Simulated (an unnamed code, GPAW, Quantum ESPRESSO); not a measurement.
# Bands by layer and vacuum level of monolayer T-NiO2, part 3 of 3

Wanted: the bands by layer, the work function or ionisation potential, and valence spectra of monolayer T-NiO2.

unnamed code, Quantum ESPRESSO 7.5 and GPAW 26.7.0; DFT, PBEsol+U, plane-wave PAW, default files, scalar-relativistic (the session's first sound run).

So far, gap on the k-mesh (eV): step 3 (relaxing the atoms, PBEsol+U) 1.85; step 4 (layer-resolved bands, DOS and potential, PBEsol+U) 1.85; step 5 (Quantum ESPRESSO: self-consistent run) 1.88.

## 9. The same cell in GPAW

This step: DFT, PBEsol+U, PAW datasets of GPAW, plane waves, scalar-relativistic (GPAW 26.7.0).

GPAW, with its own PAW datasets and plane waves, is a further check on the main run's cell.

Contents of run.py:

```python
import json
import numpy as np
from ase import Atoms
from ase.parallel import paropen
from gpaw import GPAW, PW, FermiDirac, Mixer, MixerDif, setup_paths

setup_paths.insert(0, '.')
atoms = Atoms(['O', 'Ni', 'O'],
              cell=[[2.804258, -0.0, 0.0], [-1.402129, 2.428558, 0.0], [0.0, 0.0, 16.902127]],
              scaled_positions=[[-0.0, -0.0, 0.555282], [0.666667, 0.333333, 0.5], [0.333333, 0.666667, 0.444718]],
              pbc=(True, True, True),
              magmoms=[0.0, 1.0, 0.0])
params = dict(mode=PW(500),
              xc='PBEsol',
              kpts={'size': (12, 12, 1), 'gamma': True},
              occupations=FermiDirac(0.02),
              nbands=-8,
              maxiter=200,
              txt='gs.txt',
              mixer=MixerDif(0.05, 8, 80),
              setups={'Ni': ':d,6.2'})
atoms.calc = calc = GPAW(**params)
atoms.get_potential_energy()
ef = calc.get_fermi_level()
nk, ns = len(calc.get_ibz_k_points()), calc.get_number_of_spins()
out = dict(free=atoms.get_potential_energy(force_consistent=True), ef=ef, nel=calc.get_number_of_electrons(), cell=atoms.cell[:], frac=atoms.get_scaled_positions(wrap=False),
           eig=[[calc.get_eigenvalues(k, s) for k in range(nk)] for s in range(ns)], forces=atoms.get_forces(apply_constraint=False), moments=atoms.get_magnetic_moments())
out['v'] = calc.get_electrostatic_potential().mean(axis=(0, 1))
out['site_potential'] = calc.get_atomic_electrostatic_potentials()
dos = calc.dos(shift_fermi_level=False)
e = ef + np.arange(-30, 12, 0.05)
out['e'], out['dos'] = e - ef, dos.raw_dos(e, width=0.12)
kpts = [[0.333333, 0.333333, 0.0], [0.316667, 0.316667, 0.0], [0.3, 0.3, 0.0], [0.283333, 0.283333, 0.0], ..., [0.35, 0.3, 0.0]]  # list cut here
bands = calc.fixed_density(kpts=kpts, symmetry='off', txt='bands.txt', convergence={'bands': -2})
out['band_e'] = [[bands.get_eigenvalues(k, s) for k in range(len(kpts))] for s in range(ns)]
bands.write('bands.gpw', mode='all')
with paropen('out.json', 'w') as f:
    json.dump(out, f, default=lambda a: a.tolist())
```

Started as:

```console
gpaw-setup -f PBEsol O > setup.log
gpaw-setup -f PBEsol Ni > setup.log
OMP_NUM_THREADS=1 mpirun -n 4 gpaw python run.py > run.log
```

This step gave:

| Property | Result |
| --- | --- |
| free energy | -17.12 eV |
| Fermi energy | -5.121 eV |
| site moments | -0.001, 0.005, -0.001 μB |
| absolute magnetization | 0.007500 μB |
| gap on the k-mesh | 1.968 eV |
| ionisation potential, upper face | 8.704 eV |
| upper vacuum level less the lowest empty level (Kohn–Sham affinity) | 6.775 eV |
| ionisation potential, lower face | 8.704 eV |
| gap on the path | 1.929 eV |

A(k,E), total, spin up over k along the path and E. Zero: valence-band maximum.

Ten even steps from '0' (0.02 eV⁻¹) to '9' (3.24 eV⁻¹), each cell a mean:
```
000000000000000000000000000000
000000000000000000000000000000
000000000000000000000000000000
000000000000000000000000000000
000000000011111000000000000000
111111123456666433333333332111
666666544310001332123333345666
111111110000000012321100000011
000000000000000000000000000000
000000111000000011000000000000
000123345666666654431000000000
123322566668887666643332222211
654456312332223322256545555666
444431233100000123333555421134
333333210000000000112344455643
777653222234544311101134589777
445543345543334566545655543444
433456652110001113699987643334
111134444443334445432111133211
655433346777777764210000001346
222222211112221111232110112332
000000000000000000001233321000
```
Columns: k along the path (Å⁻¹) from 0 to 3.53; rows upwards: E (eV) from -7.08 to 6.32.

Peaks of A(k,E) at the labelled points: for each region the eleven nearest the zero at most, each over 6 % of that point's highest, and the highest may be left out; weight and spread sum the levels within three half widths or 0.3 eV, so near peaks share levels. Peaks of the spectral function, the first 40 of 61 rows:

| point | weight on | E (eV) | A (1/eV) | weight near the peak | rms spread of levels (eV) |
| --- | --- | --- | --- | --- | --- |
| K | total | -5.74 | 6.515 | 4 | 0.002 |
| K | total | -4.42 | 3.674 | 2 | 0.001 |
| K | total | -3.54 | 4.424 | 6 | 0.235 |
| K | total | -3.06 | 7.106 | 6 | 0.235 |
| K | total | -2.02 | 3.982 | 2 | 0.001 |
| K | total | -1.32 | 6.749 | 4 | 0.001 |
| K | total | 2.4 | 6.401 | 4 | 0.006 |
| K | top | -5.74 | 0.169 | 0.103 | 0.002 |
| K | top | -4.42 | 0.107 | 0.058 | 0.001 |
| K | top | -3.06 | 0.328 | 0.203 | 0.097 |
| K | top | -2.02 | 0.176 | 0.074 | 0.001 |
| K | top | -1.32 | 0.619 | 0.38 | 0.001 |
| K | top | 2.4 | 0.423 | 0.264 | 0.006 |
| K | middle | -5.74 | 2.21 | 1.363 | 0.002 |
| K | middle | -4.4 | 0.727 | 0.332 | 0.001 |
| K | middle | -3.56 | 2.194 | 2.421 | 0.249 |
| K | middle | -3.08 | 2.323 | 2.421 | 0.249 |
| K | middle | -2.02 | 0.535 | 0.182 | 0.001 |
| K | middle | -1.32 | 1.836 | 1.109 | 0.001 |
| K | middle | 2.4 | 1.324 | 0.826 | 0.006 |
| Γ | total | -5.84 | 4.101 | 6 | 0.244 |
| Γ | total | -5.36 | 6.861 | 6 | 0.244 |
| Γ | total | -3.38 | 6.502 | 4 | 0.009 |
| Γ | total | -0.6 | 6.424 | 8 | 0.232 |
| Γ | total | -0.32 | 7.725 | 8 | 0.232 |
| Γ | total | 3.14 | 6.4 | 4 | 0.004 |
| Γ | top | -5.86 | 0.281 | 0.201 | 0.182 |
| Γ | top | -3.38 | 0.066 | 0.037 | 0.009 |
| Γ | top | -0.66 | 0.644 | 0.593 | 0.184 |
| Γ | top | 3.14 | 0.179 | 0.111 | 0.004 |
| Γ | middle | -5.84 | 1.67 | 2.788 | 0.23 |
| Γ | middle | -5.34 | 3.4 | 2.788 | 0.23 |
| Γ | middle | -3.38 | 2.215 | 1.363 | 0.009 |
| Γ | middle | -0.64 | 1.342 | 1.363 | 0.216 |
| Γ | middle | 3.14 | 0.538 | 0.332 | 0.004 |
| M | total | -6.76 | 3.274 | 2 | 0 |
| M | total | -4.26 | 6.262 | 6 | 0.197 |
| M | total | -3.26 | 4.184 | 4 | 0.291 |
| M | total | -2.7 | 4.083 | 4 | 0.291 |
| M | total | -1.98 | 4.205 | 4 | 0.238 |

From the valence-band maximum. The planar mean, electrostatic potential by z:

z (Å), planar mean, electrostatic potential (eV) and a bar from the least value:
```
      0.0        8.7 ##############################
      0.5        8.7 ##############################
      1.0        8.7 ##############################
      1.5        8.7 ##############################
      2.0        8.7 ##############################
      2.5        8.7 ##############################
      3.0        8.7 ##############################
      3.5        8.7 ##############################
      4.0        8.7 ##############################
      4.5        8.7 ##############################
      5.0        8.7 ##############################
      5.5        8.7 ##############################
      6.0        8.6 ##############################
      6.5        8.0 #############################
      7.0        4.1 ########################
      7.5      -10.8 ####
      8.0       -8.4 #######
      8.5      -13.7 
      9.0       -8.0 ########
      9.5       -8.4 #######
     10.0        5.6 ##########################
     10.5        8.2 #############################
     11.0        8.6 ##############################
     11.5        8.7 ##############################
     12.0        8.7 ##############################
     12.5        8.7 ##############################
     13.0        8.7 ##############################
     13.5        8.7 ##############################
     14.0        8.7 ##############################
     14.5        8.7 ##############################
     15.0        8.7 ##############################
     15.5        8.7 ##############################
     16.0        8.7 ##############################
     16.5        8.7 ##############################
```

The DOS has structure finer than the step of the table below, so its rows give means over 0.5 eV, whole bins alone (the curve runs from -20.0 to 7.97 eV). Peaks (eV: height): -16.43: 5.66, -4.23: 5.53, -3.63: 5.36, -1.33: 4.40, -1.03: 3.93, 2.37: 5.60, 2.87: 4.02.

The DOS by E, zero at the valence-band maximum; means over each step:

| E (eV) | DOS (states/eV/cell) |
| --- | --- |
| -19.5 | 0 |
| -19.0 | 0.0765 |
| -18.5 | 0.558 |
| -18.0 | 0.747 |
| -17.5 | 0.961 |
| -17.0 | 1.70 |
| -16.5 | 3.85 |
| -16.0 | 0.110 |
| -15.5 | 0 |
| -15.0 | 0 |
| -14.5 | 0 |
| -14.0 | 0 |
| -13.5 | 0 |
| -13.0 | 0 |
| -12.5 | 0 |
| -12.0 | 0 |
| -11.5 | 0 |
| -11.0 | 0 |
| -10.5 | 0 |
| -10.0 | 0 |
| -9.5 | 0 |
| -9.0 | 0 |
| -8.5 | 0 |
| -8.0 | 0 |
| -7.5 | 0 |
| -7.0 | 0.108 |
| -6.5 | 1.26 |
| -6.0 | 2.13 |
| -5.5 | 2.12 |
| -5.0 | 2.34 |
| -4.5 | 3.27 |
| -4.0 | 3.83 |
| -3.5 | 3.93 |
| -3.0 | 2.14 |
| -2.5 | 1.90 |
| -2.0 | 2.02 |
| -1.5 | 3.07 |
| -1.0 | 3.18 |
| -0.5 | 3.13 |
| 0.0 | 1.56 |
| 0.5 | 0.00492 |
| 1.0 | 0 |
| 1.5 | 0.00202 |
| 2.0 | 1.46 |
| 2.5 | 4.02 |
| 3.0 | 2.48 |
| 3.5 | 0.0338 |
| 4.0 | 0 |
| 4.5 | 0 |
| 5.0 | 0 |
| 5.5 | 0 |
| 6.0 | 0 |
| 6.5 | 0 |
| 7.0 | 0 |
| 7.5 | 0.00114 |

Levels are drawn here with a half width of 0.2 eV, so heights of A(k,E) don't compare between steps with other widths.

## 10. GPAW with atomic orbitals

This step: DFT, PBEsol+U, PAW datasets of GPAW, numerical atomic orbitals (LCAO), scalar-relativistic (GPAW 26.7.0).

An atomic-orbital basis pays off in large cells; this run shows what it costs in accuracy.

run.py: that of step 9 with these lines changed.

```diff
@@ -12,3 +12,3 @@
               magmoms=[0.0, 1.0, 0.0])
-params = dict(mode=PW(500),
+params = dict(mode='lcao',
               xc='PBEsol',
@@ -19,2 +19,4 @@
               txt='gs.txt',
+              basis='dzp',
+              h=0.2,
               mixer=MixerDif(0.05, 8, 80),
@@ -33,3 +35,3 @@
 kpts = [[0.333333, 0.333333, 0.0], [0.316667, 0.316667, 0.0], [0.3, 0.3, 0.0], [0.283333, 0.283333, 0.0], ..., [0.35, 0.3, 0.0]]  # list cut here
-bands = calc.fixed_density(kpts=kpts, symmetry='off', txt='bands.txt', convergence={'bands': -2})
+bands = calc.fixed_density(kpts=kpts, symmetry='off', txt='bands.txt')
 out['band_e'] = [[bands.get_eigenvalues(k, s) for k in range(len(kpts))] for s in range(ns)]
```

This step gave:

- free energy: -15.75 eV
- Fermi energy: -4.707 eV
- site moments: 0, -0.001, 0 μB
- absolute magnetization: 0 μB
- gap on the k-mesh: 1.927 eV
- ionisation potential, upper face: 8.769 eV
- upper vacuum level less the lowest empty level (Kohn–Sham affinity): 6.880 eV
- ionisation potential, lower face: 8.769 eV
- gap on the path: 1.889 eV

A(k,E), total, spin up over k along the path and E. Zero: valence-band maximum.

Ten even steps from '0' (0.0 eV⁻¹) to '9' (3.9 eV⁻¹), each cell a mean:
```
000000000000000000000000000000
000000000000000000000000000000
000000000000000000000000000000
000000000000000000000000000000
000000000000000000000000000000
000000000001211000000000000000
011111233565556533333333343110
666666433100000133233333333566
000000000000000000100000000000
000000000000000000000000000000
000000110000000000000000000000
000233336998889974332000000000
123102664135663136742333334310
743455102310001331036644433467
333310232000000003333234420033
133333100000000000000234456741
865543333466676510000134478778
135542134310001256777666643321
331235641000000003467755521133
000133345445655454310000023200
766533335665556653200000000157
000110000000000000133310023310
```
Columns: k along the path (Å⁻¹) from 0 to 3.53; rows upwards: E (eV) from -6.64 to 6.76.

Peaks of A(k,E) at the labelled points: for each region the eleven nearest the zero at most, each over 6 % of that point's highest, and the highest may be left out; weight and spread sum the levels within three half widths or 0.3 eV, so near peaks share levels. Peaks of the spectral function, the first 40 of 70 rows:

| point | weight on | E (eV) | A (1/eV) | weight near the peak | rms spread of levels (eV) |
| --- | --- | --- | --- | --- | --- |
| K | total | -5.8 | 15.73 | 4 | 0.004 |
| K | total | -4.46 | 8.146 | 2 | 0 |
| K | total | -3.58 | 8.562 | 2 | 0 |
| K | total | -3.12 | 15.89 | 4 | 0.009 |
| K | total | -2.06 | 8.273 | 2 | 0.001 |
| K | total | -1.34 | 15.85 | 4 | 0.003 |
| K | total | 2.36 | 15.76 | 4 | 0.001 |
| K | top | -5.8 | 0.433 | 0.11 | 0.004 |
| K | top | -4.46 | 0.25 | 0.061 | 0 |
| K | top | -3.12 | 0.815 | 0.208 | 0.009 |
| K | top | -2.06 | 0.344 | 0.08 | 0.001 |
| K | top | -1.34 | 1.585 | 0.402 | 0.003 |
| K | top | 2.36 | 1.13 | 0.287 | 0.001 |
| K | middle | -5.8 | 6.832 | 1.739 | 0.004 |
| K | middle | -4.46 | 2.19 | 0.527 | 0 |
| K | middle | -3.58 | 5.445 | 1.314 | 0 |
| K | middle | -3.12 | 6.165 | 1.539 | 0.009 |
| K | middle | -2.06 | 1.416 | 0.326 | 0.001 |
| K | middle | -1.34 | 5.328 | 1.348 | 0.003 |
| K | middle | 2.36 | 4.728 | 1.2 | 0.001 |
| Γ | total | -5.88 | 8.412 | 2 | 0 |
| Γ | total | -5.42 | 15.9 | 4 | 0.01 |
| Γ | total | -3.4 | 15.65 | 4 | 0.01 |
| Γ | total | -0.84 | 9.146 | 4 | 0.118 |
| Γ | total | -0.6 | 9.778 | 6 | 0.217 |
| Γ | total | -0.3 | 16.04 | 4 | 0.015 |
| Γ | total | 3.1 | 15.59 | 4 | 0.01 |
| Γ | top | -5.88 | 0.702 | 0.176 | 0 |
| Γ | top | -5.42 | 0.144 | 0.031 | 0.01 |
| Γ | top | -3.4 | 0.149 | 0.038 | 0.01 |
| Γ | top | -0.84 | 1.092 | 0.527 | 0.117 |
| Γ | top | -0.6 | 1.25 | 0.579 | 0.161 |
| Γ | top | -0.3 | 0.499 | 0.106 | 0.015 |
| Γ | top | 3.1 | 0.495 | 0.127 | 0.01 |
| Γ | middle | -5.88 | 3.574 | 0.83 | 0 |
| Γ | middle | -5.42 | 9.408 | 2.379 | 0.01 |
| Γ | middle | -3.4 | 7.568 | 1.935 | 0.01 |
| Γ | middle | -0.84 | 2.565 | 1.262 | 0.117 |
| Γ | middle | -0.6 | 3.232 | 1.627 | 0.196 |
| Γ | middle | -0.3 | 3.038 | 0.73 | 0.015 |

From the valence-band maximum. Planar mean, electrostatic potential against z:

| z (Å) | planar mean, electrostatic potential (eV) |
| --- | --- |
| 0 | 8.77 |
| 1 | 8.77 |
| 2 | 8.77 |
| 3 | 8.77 |
| 4 | 8.77 |
| 5 | 8.76 |
| 6 | 8.68 |
| 7 | 4.10 |
| 8 | -8.63 |
| 9 | -8.18 |
| 10 | 5.57 |
| 11 | 8.70 |
| 12 | 8.77 |
| 13 | 8.77 |
| 14 | 8.77 |
| 15 | 8.77 |
| 16 | 8.77 |

The DOS has structure finer than the step of the table below, so its rows give means over 0.5 eV, whole bins alone (the curve runs from -20.1 to 7.91 eV). Peaks (eV: height): -16.49: 6.49, -4.19: 5.58, -3.69: 5.24, -1.39: 4.55, -0.99: 3.82, 2.41: 5.40, 2.91: 4.04.

DOS against E, zero at the valence-band maximum; means over each step:

| E (eV) | DOS (states/eV/cell) |
| --- | --- |
| -19.5 | 0 |
| -19.0 | 0.156 |
| -18.5 | 0.608 |
| -18.0 | 0.748 |
| -17.5 | 0.980 |
| -17.0 | 1.65 |
| -16.5 | 3.80 |
| -16.0 | 0.0565 |
| -15.5 | 0 |
| -15.0 | 0 |
| -14.5 | 0 |
| -14.0 | 0 |
| -13.5 | 0 |
| -13.0 | 0 |
| -12.5 | 0 |
| -12.0 | 0 |
| -11.5 | 0 |
| -11.0 | 0 |
| -10.5 | 0 |
| -10.0 | 0 |
| -9.5 | 0 |
| -9.0 | 0 |
| -8.5 | 0 |
| -8.0 | 0 |
| -7.5 | 0 |
| -7.0 | 0.173 |
| -6.5 | 1.33 |
| -6.0 | 2.17 |
| -5.5 | 2.18 |
| -5.0 | 2.32 |
| -4.5 | 3.36 |
| -4.0 | 3.94 |
| -3.5 | 3.80 |
| -3.0 | 2.05 |
| -2.5 | 1.94 |
| -2.0 | 1.91 |
| -1.5 | 3.15 |
| -1.0 | 3.12 |
| -0.5 | 3.05 |
| 0.0 | 1.51 |
| 0.5 | 0.00352 |
| 1.0 | 0 |
| 1.5 | 0.00986 |
| 2.0 | 1.82 |
| 2.5 | 3.88 |
| 3.0 | 2.28 |
| 3.5 | 0.0117 |
| 4.0 | 0 |

Levels are drawn here with a half width of 0.08 eV, so heights of A(k,E) don't compare between steps with other widths.

## 11. One cell, several programs

Same cell, functional and SCF mesh; potentials, basis and cutoffs are each program's own. Levels count from each run's own zero. The LCAO run uses a double-zeta polarised basis, which isn't converged: its levels can miss those of plane waves by tenths of an eV or more, filled ones included.

| quantity | unnamed code | QE | GPAW | GPAW LCAO |
| --- | --- | --- | --- | --- |
| ionisation potential, upper face (eV) | 8.73 | 8.74 | 8.73 | 8.79 |
| gap on the path (eV) | 1.82 | 1.84 | 1.93 | 1.89 |
| level at K (eV) | -2.04 | -2.03 | -2.03 | -2.06 |
| level at K (eV) | -2.04 | -2.03 | -2.03 | -2.06 |
| level at K (eV) | -1.23 | -1.30 | -1.32 | -1.34 |
| level at K (eV) | -1.23 | -1.30 | -1.32 | -1.34 |
| level at Γ (eV) | -0.61 | -0.61 | -0.61 | -0.60 |
| level at Γ (eV) | -0.61 | -0.61 | -0.61 | -0.60 |
| level at Γ (eV) | -0.32 | -0.32 | -0.30 | -0.31 |
| level at Γ (eV) | -0.32 | -0.32 | -0.30 | -0.31 |
| level at M (eV) | -1.51 | -1.53 | -1.50 | -1.53 |
| level at M (eV) | -1.51 | -1.53 | -1.50 | -1.53 |
| level at M (eV) | -1.03 | -1.02 | -1.02 | -1.02 |
| level at M (eV) | -1.03 | -1.02 | -1.02 | -1.02 |

## 12. Results

* ionisation potential: 8.71 eV
* electron affinity (Kohn–Sham): 6.89 eV

What this shows: The valence top of monolayer T-NiO2 lies 8.71 eV below the vacuum and the lowest empty level 6.89 eV. The gap on the path is indirect, from a point between K and Γ to a point between Γ and M. At 21.2 eV the valence spectrum has its highest listed peaks within 10.8 eV at 0.6 eV (O 2p) and 3.9 eV (O 2p). At 1486.7 eV the valence spectrum has its highest listed peaks within 13 eV at 1.3 eV (Ni 3d) and 4.3 eV (Ni 3d), and the deeper O 2s line at 16.6 eV is higher still. The shell named is the one with most of the intensity, cross sections included, not always the one with most states there. In the main run, from 1486.7 eV towards hard X-rays the O 2s share grows by 34 points, as its cross section falls more slowly with photon energy than those of the shells it gains on. The plane-wave programs agree on the ionisation potential, upper face to 0.02 eV. The plane-wave programs agree on the gap on the path to 0.11 eV. Over the 12 levels in this table, those of QE differ from the unnamed code's by 0.017 eV on average and 0.065 eV at most, matching each to the nearest level within 0.3 eV. Over the 12 levels in this table, those of GPAW differ from the unnamed code's by 0.021 eV on average and 0.084 eV at most, matching each to the nearest level within 0.3 eV. Over the 12 levels in this table, those of GPAW LCAO differ from the unnamed code's by 0.030 eV on average and 0.110 eV at most, matching each to the nearest level within 0.3 eV. The structure comes from a computed Materials Project entry, not from a measurement. The in-plane lattice is the parent's, not this functional's own, and band edges are sensitive to such strain. Where the k-mesh misses a band edge that the path finds, ionisation potential and affinity are moved to the path's edges (steps: bands, qe potential, gpaw and gpaw lcao). The affinity uses the Kohn–Sham gap, which is too small, so the true affinity is lower and the true ionisation potential usually higher.

[Logs are printed without paths, hosts, clocks, repeated set-up lines and the standing remarks that a program may print on its own settings, such as how far it seeks lower states.]

[Hosts, paths, dates, database ids (printed as entryN), source tags and the programs' standing remarks are cut or masked in the printed files.]

[Maps of the electrostatic potential energy from the unnamed code leave out the sawtooth potential of an applied field or a dipole correction, so their vacuum need not be flat; work functions include it.]
